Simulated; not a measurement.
Wanted: a high index at 1550 nm with the onset over 1.2 eV, as computed with an electronic-structure code, LDA, independent particles, without spin-orbit coupling.

Which candidate fits best?
A. CdSe (P6_3mc)
B. MoS2 (P6_3/mmc)
C. NaCl (Fm-3m)
D. AlP (F-43m)
E. KCl (Fm-3m)

B. MoS2: onset 1.65 eV, n(1550 nm) = 4.20, ε∞ 16.50/10.26; AlP: onset 3.22 eV, n(1550 nm) = 3.06, ε∞ 9.12; KCl: onset 4.74 eV, n(1550 nm) = 1.64, ε∞ 2.68; CdSe: onset 0.53 eV, n(1550 nm) = 3.02, ε∞ 9.01/8.96; NaCl: onset 4.73 eV, n(1550 nm) = 1.70, ε∞ 2.89. Onset means α over 10⁴ cm⁻¹ along the first axis, or the direct gap if that lies higher, at a semilocal gap, which is as a rule too small; an indirect gap lets a real crystal absorb weakly lower down.

Measured cost of this study's runs, whether or not they are used above (cutoff 420 eV), on shared hosts:

| run | level | formula | atoms | k-mesh | dense mesh | hardware | wall time |
| --- | --- | --- | --- | --- | --- | --- | --- |
| SCF and bands | PBE | MoS2 | 6 | 8×8×2 | – | 4 threads of Arm Neoverse V2 | 2.4 s |
| SCF and optical response | LDA | MoS2 | 6 | 8×8×2 | 9×9×2 | 4 threads of Arm Neoverse V2 | 55 s |
| SCF and bands | PBE | AlP | 2 | 7×7×7 | – | 4 threads of Intel Xeon Platinum 8375C at 2.90GHz (Ice Lake) | 0.55 s |
| SCF and optical response | LDA | AlP | 2 | 7×7×7 | 8×8×8 | 4 threads of Intel Xeon Platinum 8375C at 2.90GHz (Ice Lake) | 2.1 s |
| SCF and bands | PBE | KCl | 2 | 6×6×6 | – | 4 threads of Intel Xeon Platinum 8559C (Emerald Rapids) | 1.8 s |
| SCF and optical response | LDA | KCl | 2 | 6×6×6 | 8×8×8 | 4 threads of Intel Xeon Platinum 8559C (Emerald Rapids) | 2.8 s |
| SCF and bands | PBE | CdSe | 4 | 6×6×3 | – | 4 threads of Arm Neoverse V1 | 5.6 s |
| SCF and optical response | LDA | CdSe | 4 | 6×6×3 | 9×9×4 | 4 threads of Arm Neoverse V1 | 2 min |
| SCF and bands | PBE | NaCl | 2 | 7×7×7 | – | 4 threads of Arm Neoverse V2 | 0.51 s |
| SCF and optical response | LDA | NaCl | 2 | 7×7×7 | 8×8×8 | 4 threads of Arm Neoverse V2 | 2.9 s |
